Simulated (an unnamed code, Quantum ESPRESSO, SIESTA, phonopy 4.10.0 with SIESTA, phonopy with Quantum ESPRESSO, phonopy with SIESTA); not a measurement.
# ZrC (Fm-3m): converging finite-displacement phonons, part 2 of 3

Wanted: convergence of finite-displacement phonons of ZrC (Fm-3m).

Quantum ESPRESSO 7.5; DFT PBEsol, plane waves, GBRV ultrasoft pseudopotentials (first level; the others are named where they enter).

So far, highest optical zone-centre mode (no LO-TO term) (cm⁻¹): step 5 (from forces to phonons, Quantum ESPRESSO PBEsol (own cell)) 442; step 7 (from forces to phonons, basis TZP) 456.

The database entry behind the starting cell differs from later determinations by our own check (an axis about 0.7 % long against later determinations), so it need not match the best structure at ambient conditions.

## (9) Forces on displaced atoms, basis SZ

Strictly confined atomic orbitals (SZ) keep the basis small; forces then carry an error of the basis and a ripple from the real-space grid.

This step: DFT PBEsol, numerical atomic orbitals (SZ), PseudoDojo norm-conserving pseudopotentials converted to PSML (SIESTA 5.4.2).

Input file forces.py:

```python
import os
import numpy as np
from ase.io import read, write
from ase.units import Rydberg
from ase.calculators.siesta import Siesta
from ase.calculators.siesta.parameters import Species
from glob import glob

def calculator(label):
    return Siesta(label='siesta', directory=label, command='mpirun -n 4 siesta < PREFIX.fdf > PREFIX.out', xc='PBEsol', basis_set='SZ',
                  energy_shift=0.002 * Rydberg, mesh_cutoff=800 * Rydberg, spin='non-polarized', pseudo_path=os.path.abspath('pseudo'), symlink_pseudos=True,
                  species=[Species(symbol=e, basis_set='SZ', pseudopotential=e + '.psml') for e in ['Zr', 'C']],
                  fdf_arguments={'kgrid.MonkhorstPack': ['16 0 0 0.0', '0 16 0 0.0', '0 0 16 0.0'], 'SCF.DM.Tolerance': 1e-6, 'MaxSCFIterations': 200, 'SCF.MustConverge': True,
                                 'ElectronicTemperature': '0.1 eV', 'SCF.Mixer.Weight': 0.2, 'SCF.Mixer.History': 8, 'Diag.ParallelOverK': True,
                                 'Grid.CellSampling': ['0.5 0.5 0.0', '0.5 0.0 0.5', '0.0 0.5 0.5']})

forces = []
for name in sorted(glob('POSCAR-*')):
    atoms = read(name, format='vasp')
    atoms.calc = calculator(name.replace('POSCAR', 'disp'))
    forces.append(atoms.get_forces())
    print(name, 'energy', round(atoms.get_potential_energy(), 6), 'eV  largest force', round(float(abs(forces[-1]).max()), 5), 'eV/A', flush=True)
np.save('forces.npy', np.array(forces))
```

Input file POSCAR:

```
Zr C 
 1.0000000000000000
    -2.3341907000000006    0.0000000000000000    2.3341907000000011
     0.0000000000000000    2.3341907000000011    2.3341907000000011
    -2.3341907000000006    2.3341907000000011    0.0000000000000000
 Zr  C  
   1   1
Direct
  0.4999999999999999  0.5000000000000001  0.4999999999999999
  0.0000000000000000  0.0000000000000000 -0.0000000000000000
```

Input file displace.py:

```python
import phonopy
from phonopy.interface.calculator import read_crystal_structure, write_supercells_with_displacements

cell, info = read_crystal_structure('POSCAR', interface_mode='vasp')
ph = phonopy.Phonopy(cell, supercell_matrix=[1, 1, 1], primitive_matrix='P')
ph.generate_displacements(distance=0.02)
write_supercells_with_displacements('vasp', ph.supercell, ph.supercells_with_displacements)
ph.save('phonopy_disp.yaml')
print(len(ph.supercells_with_displacements), 'displaced supercells of', len(ph.supercell), 'atoms')
```

On the command line:

```sh
> python displace.py
> python forces.py
```

Output:

```text
POSCAR-001 energy -1541.007441 eV  largest force 0.13163 eV/A
POSCAR-002 energy -1541.007444 eV  largest force 0.1317 eV/A
```

Hardware: 4 MPI ranks of Arm Neoverse V1, shared host.

The largest force component is 0.13 eV/Å.

## (10) Force constants by phonopy, basis SZ

Input file phonons.py:

```python
import numpy as np
import phonopy

ph = phonopy.load('phonopy_disp.yaml', produce_fc=False, is_nac=False)
f = np.load('forces.npy')
ph.forces = f - f.mean(axis=1, keepdims=True)
ph.produce_force_constants()
ph.symmetrize_force_constants()
ph.run_qpoints([[0, 0, 0]])
print('THz', np.round(ph.qpoints.frequencies[0], 3))
ph.set_irreps([0, 0, 0], degeneracy_tolerance=0.05)
ph.show_irreps()
```

On the command line:

```sh
> python phonons.py
```

Output:

```text
THz [ 0.    0.    0.   14.64 14.64 14.64]

-------------------------------
  Irreducible representations
-------------------------------
q-point: [0. 0. 0.]
Point group: m-3m
Point group at q-point: m-3m

Original rotation matrices:

     1         2         3         4         5         6
 --------  --------  --------  --------  --------  --------
  1  0  0  -1  0  0   1  1  1  -1 -1 -1   0  1  0   0 -1  0
  0  1  0   0 -1  0   0  0 -1   0  0  1   1  0  0  -1  0  0
  0  0  1   0  0 -1  -1  0  0   1  0  0  -1 -1 -1   1  1  1

     7         8         9        10        11        12
 --------  --------  --------  --------  --------  --------
[...]
13        14        15        16        17        18
 --------  --------  --------  --------  --------  --------
[...]
37        38        39        40        41        42
[...]
43        44        45        46        47        48
[...]
Transformation matrix:

-0.500  0.000 -0.500
 0.000  0.500  0.500
 0.500  0.500  0.000

Rotation matrices after transformation matrix:

[...]
C4        S4       C4^2       sgh       C2        sgd
[...]
C4^2       sgh       C2        sgd       C3        S6
[...]
C2        sgd       C3        S6        C4        S4
[...]
C3        S6        C2        sgd       C3        S6
[...]
C4        S4        C3        S6        C4        S4
[...]
C3        S6        C2        sgd       C3        S6
 --------  --------  --------  --------  --------  --------
[...]
C2        sgd       C3        S6        C4        S4
 --------  --------  --------  --------  --------  --------
[...]
0  0 -1   0  0  1   0  0 -1   0  0  1   0  0 -1   0  0  1
  0 -1  0   0  1  0  -1  0  0   1  0  0   0  1  0   0 -1  0

Character table:

  1 (  -0.000): T1u
    ( 3,   0.0) ( 3, 180.0) ( 1,   0.0) ( 1, 180.0) ( 1, 180.0) ( 1,   0.0)
    ( 1,   0.0) ( 1, 180.0) ( 1, 180.0) ( 1,   0.0) ( 1, 180.0) ( 1,   0.0)
    ( 1, 180.0) ( 1,   0.0) ( 1, 180.0) ( 1,   0.0) ( 0,   0.0) ( 0,   0.0)
[...]
4 (  14.640): T1u
[...]
( 0,   0.0) ( 0,   0.0) ( 1, 180.0) ( 1,   0.0) ( 0,   0.0) ( 0,   0.0)
    ( 1, 180.0) ( 1,   0.0) ( 0,   0.0) ( 0,   0.0) ( 1,   0.0) ( 1, 180.0)
```

The highest optical mode goes from 442 cm⁻¹ in the first run to 488 cm⁻¹ in the same cell.

## (11) The two compared: Quantum ESPRESSO PBEsol GBRV ultrasoft 45 (own cell) and SIESTA PBEsol SZ

Worked out from the results:

* root-mean-square difference: 46.03 cm⁻¹
* largest difference: 46.03 cm⁻¹

Optical modes, paired by symmetry label. Frequencies side by side, by row:

```csv
q (reciprocal lattice),mode,Quantum ESPRESSO PBEsol GBRV ultrasoft 45 (own cell) (cm⁻¹),SIESTA PBEsol SZ (cm⁻¹)
0 0 0,4,442.3,488.3
0 0 0,5,442.3,488.3
0 0 0,6,442.3,488.3
```

The largest difference on the solved modes is 46.0 cm⁻¹, 10 % of the first level's highest frequency, on a mode that goes from 442 to 488 cm⁻¹.

## (12) Forces on displaced atoms, basis SZP

Strictly confined atomic orbitals (SZP) keep the basis small; forces then carry an error of the basis and a ripple from the real-space grid.

This step: DFT PBEsol, numerical atomic orbitals (SZP), PseudoDojo norm-conserving pseudopotentials converted to PSML (SIESTA 5.4.2).

Edit forces.py of step 9 so:

```diff
@@ -9,5 +9,5 @@
 def calculator(label):
-    return Siesta(label='siesta', directory=label, command='mpirun -n 4 siesta < PREFIX.fdf > PREFIX.out', xc='PBEsol', basis_set='SZ',
+    return Siesta(label='siesta', directory=label, command='mpirun -n 4 siesta < PREFIX.fdf > PREFIX.out', xc='PBEsol', basis_set='SZP',
                   energy_shift=0.002 * Rydberg, mesh_cutoff=800 * Rydberg, spin='non-polarized', pseudo_path=os.path.abspath('pseudo'), symlink_pseudos=True,
-                  species=[Species(symbol=e, basis_set='SZ', pseudopotential=e + '.psml') for e in ['Zr', 'C']],
+                  species=[Species(symbol=e, basis_set='SZP', pseudopotential=e + '.psml') for e in ['Zr', 'C']],
                   fdf_arguments={'kgrid.MonkhorstPack': ['16 0 0 0.0', '0 16 0 0.0', '0 0 16 0.0'], 'SCF.DM.Tolerance': 1e-6, 'MaxSCFIterations': 200, 'SCF.MustConverge': True,
```

POSCAR is that of step 9.

displace.py is that of step 9.

On the command line:

```sh
> python displace.py
> python forces.py
```

Output:

```text
POSCAR-001 energy -1541.497782 eV  largest force 0.12479 eV/A
POSCAR-002 energy -1541.497784 eV  largest force 0.12486 eV/A
```

The largest force component is 0.12 eV/Å.

## (13) Force constants by phonopy, basis SZP

phonons.py is that of step 10.

On the command line:

```sh
> python phonons.py
```

Output:

```text
THz [ 0.     0.     0.    14.255 14.255 14.255]

-------------------------------
  Irreducible representations
-------------------------------
q-point: [0. 0. 0.]
Point group: m-3m
Point group at q-point: m-3m

Original rotation matrices:

     1         2         3         4         5         6
 --------  --------  --------  --------  --------  --------
  1  0  0  -1  0  0   1  1  1  -1 -1 -1   0  1  0   0 -1  0
  0  1  0   0 -1  0   0  0 -1   0  0  1   1  0  0  -1  0  0
  0  0  1   0  0 -1  -1  0  0   1  0  0  -1 -1 -1   1  1  1

     7         8         9        10        11        12
 --------  --------  --------  --------  --------  --------
[...]
13        14        15        16        17        18
 --------  --------  --------  --------  --------  --------
[...]
37        38        39        40        41        42
[...]
43        44        45        46        47        48
[...]
Transformation matrix:

-0.500  0.000 -0.500
 0.000  0.500  0.500
 0.500  0.500  0.000

[...]
C4        S4       C4^2       sgh       C2        sgd
[...]
C4^2       sgh       C2        sgd       C3        S6
[...]
C2        sgd       C3        S6        C4        S4
[...]
C3        S6        C2        sgd       C3        S6
[...]
C4        S4        C3        S6        C4        S4
[...]
C3        S6        C2        sgd       C3        S6
 --------  --------  --------  --------  --------  --------
[...]
C2        sgd       C3        S6        C4        S4
 --------  --------  --------  --------  --------  --------
[...]
0  0 -1   0  0  1   0  0 -1   0  0  1   0  0 -1   0  0  1
  0 -1  0   0  1  0  -1  0  0   1  0  0   0  1  0   0 -1  0

Character table:

  1 (   0.000): T1u
    ( 3,   0.0) ( 3, 180.0) ( 1,   0.0) ( 1, 180.0) ( 1, 180.0) ( 1,   0.0)
    ( 1,   0.0) ( 1, 180.0) ( 1, 180.0) ( 1,   0.0) ( 1, 180.0) ( 1,   0.0)
    ( 1, 180.0) ( 1,   0.0) ( 1, 180.0) ( 1,   0.0) ( 0,   0.0) ( 0,   0.0)
[...]
4 (  14.255): T1u
[...]
( 0,   0.0) ( 0,   0.0) ( 1, 180.0) ( 1,   0.0) ( 0,   0.0) ( 0,   0.0)
    ( 1, 180.0) ( 1,   0.0) ( 0,   0.0) ( 0,   0.0) ( 1,   0.0) ( 1, 180.0)
```

The highest optical mode goes from 442 cm⁻¹ in the first run to 476 cm⁻¹ in the same cell.

## (14) The two compared: Quantum ESPRESSO PBEsol GBRV ultrasoft 45 (own cell) and SIESTA PBEsol SZP

Numbers from this step:

| Property | Result |
| --- | --- |
| root-mean-square difference | 33.2 cm⁻¹ |
| largest difference | 33.2 cm⁻¹ |

Optical modes, paired by symmetry label. Frequencies side by side, by row:

```
q (reciprocal lattice)  mode  Quantum ESPRESSO PBEsol GBRV ultrasoft 45 (own cell) (cm⁻¹)  SIESTA PBEsol SZP (cm⁻¹)
                 0 0 0     4                                                        442.3                     475.5
                 0 0 0     5                                                        442.3                     475.5
                 0 0 0     6                                                        442.3                     475.5
```

The largest difference on the solved modes is 33.2 cm⁻¹, 7.5 % of the first level's highest frequency, on a mode that goes from 442 to 476 cm⁻¹.

## (15) Displaced cells, basis DZ

Strictly confined atomic orbitals (DZ) keep the basis small; forces then carry an error of the basis and a ripple from the real-space grid.

This step: DFT PBEsol, numerical atomic orbitals (DZ), PseudoDojo norm-conserving pseudopotentials converted to PSML (SIESTA 5.4.2).

Edit forces.py of step 12 so:

```diff
@@ -9,5 +9,5 @@
 def calculator(label):
-    return Siesta(label='siesta', directory=label, command='mpirun -n 4 siesta < PREFIX.fdf > PREFIX.out', xc='PBEsol', basis_set='SZP',
+    return Siesta(label='siesta', directory=label, command='mpirun -n 4 siesta < PREFIX.fdf > PREFIX.out', xc='PBEsol', basis_set='DZ',
                   energy_shift=0.002 * Rydberg, mesh_cutoff=800 * Rydberg, spin='non-polarized', pseudo_path=os.path.abspath('pseudo'), symlink_pseudos=True,
-                  species=[Species(symbol=e, basis_set='SZP', pseudopotential=e + '.psml') for e in ['Zr', 'C']],
+                  species=[Species(symbol=e, basis_set='DZ', pseudopotential=e + '.psml') for e in ['Zr', 'C']],
                   fdf_arguments={'kgrid.MonkhorstPack': ['16 0 0 0.0', '0 16 0 0.0', '0 0 16 0.0'], 'SCF.DM.Tolerance': 1e-6, 'MaxSCFIterations': 200, 'SCF.MustConverge': True,
```

POSCAR is that of step 12.

displace.py is that of step 12.

On the command line:

```sh
> python displace.py
> python forces.py
```

Output:

```text
POSCAR-001 energy -1541.561977 eV  largest force 0.12305 eV/A
POSCAR-002 energy -1541.561982 eV  largest force 0.1232 eV/A
```

The largest force component is 0.12 eV/Å.

## (16) Force constants by phonopy, basis DZ

phonons.py is that of step 13.

On the command line:

```sh
> python phonons.py
```

Output:

```text
THz [ 0.     0.     0.    14.155 14.155 14.155]

-------------------------------
  Irreducible representations
-------------------------------
q-point: [0. 0. 0.]
Point group: m-3m
Point group at q-point: m-3m

Original rotation matrices:

     1         2         3         4         5         6
 --------  --------  --------  --------  --------  --------
  1  0  0  -1  0  0   1  1  1  -1 -1 -1   0  1  0   0 -1  0
  0  1  0   0 -1  0   0  0 -1   0  0  1   1  0  0  -1  0  0
  0  0  1   0  0 -1  -1  0  0   1  0  0  -1 -1 -1   1  1  1

     7         8         9        10        11        12
 --------  --------  --------  --------  --------  --------
[...]
13        14        15        16        17        18
 --------  --------  --------  --------  --------  --------
[...]
37        38        39        40        41        42
[...]
43        44        45        46        47        48
[...]
Transformation matrix:

-0.500  0.000 -0.500
 0.000  0.500  0.500
 0.500  0.500  0.000

[...]
C4        S4       C4^2       sgh       C2        sgd
[...]
C4^2       sgh       C2        sgd       C3        S6
[...]
C2        sgd       C3        S6        C4        S4
[...]
C3        S6        C2        sgd       C3        S6
[...]
C4        S4        C3        S6        C4        S4
[...]
C3        S6        C2        sgd       C3        S6
 --------  --------  --------  --------  --------  --------
[...]
C2        sgd       C3        S6        C4        S4
 --------  --------  --------  --------  --------  --------
[...]
0  0 -1   0  0  1   0  0 -1   0  0  1   0  0 -1   0  0  1
  0 -1  0   0  1  0  -1  0  0   1  0  0   0  1  0   0 -1  0

Character table:

  1 (  -0.000): T1u
    ( 3,   0.0) ( 3, 180.0) ( 1,   0.0) ( 1, 180.0) ( 1, 180.0) ( 1,   0.0)
    ( 1,   0.0) ( 1, 180.0) ( 1, 180.0) ( 1,   0.0) ( 1, 180.0) ( 1,   0.0)
    ( 1, 180.0) ( 1,   0.0) ( 1, 180.0) ( 1,   0.0) ( 0,   0.0) ( 0,   0.0)
[...]
4 (  14.155): T1u
[...]
( 0,   0.0) ( 0,   0.0) ( 1, 180.0) ( 1,   0.0) ( 0,   0.0) ( 0,   0.0)
    ( 1, 180.0) ( 1,   0.0) ( 0,   0.0) ( 0,   0.0) ( 1,   0.0) ( 1, 180.0)
```

The highest optical mode goes from 442 cm⁻¹ in the first run to 472 cm⁻¹ in the same cell.

## (17) The two compared: Quantum ESPRESSO PBEsol GBRV ultrasoft 45 (own cell) and SIESTA PBEsol DZ

Numbers from this step:

```
root-mean-square difference : 29.87 cm⁻¹
largest difference          : 29.87 cm⁻¹
```

Optical modes, paired by symmetry label. Frequencies side by side, by row:

```
q (reciprocal lattice)  mode  Quantum ESPRESSO PBEsol GBRV ultrasoft 45 (own cell) (cm⁻¹)  SIESTA PBEsol DZ (cm⁻¹)
                 0 0 0     4                                                        442.3                    472.2
                 0 0 0     5                                                        442.3                    472.2
                 0 0 0     6                                                        442.3                    472.2
```

The largest difference on the solved modes is 29.9 cm⁻¹, 6.8 % of the first level's highest frequency, on a mode that goes from 442 to 472 cm⁻¹.

(Continued in part 3 of 3.)

[Host names and launcher messages were left out of these logs when they were recorded.]

[Logs are printed without paths, hosts, clocks, repeated set-up lines and the standing remarks that a program may print on its own settings, such as how far it seeks lower states.]

[Hosts, paths, dates, database ids (printed as entryN), source tags and the programs' standing remarks are cut or masked in the printed files.]
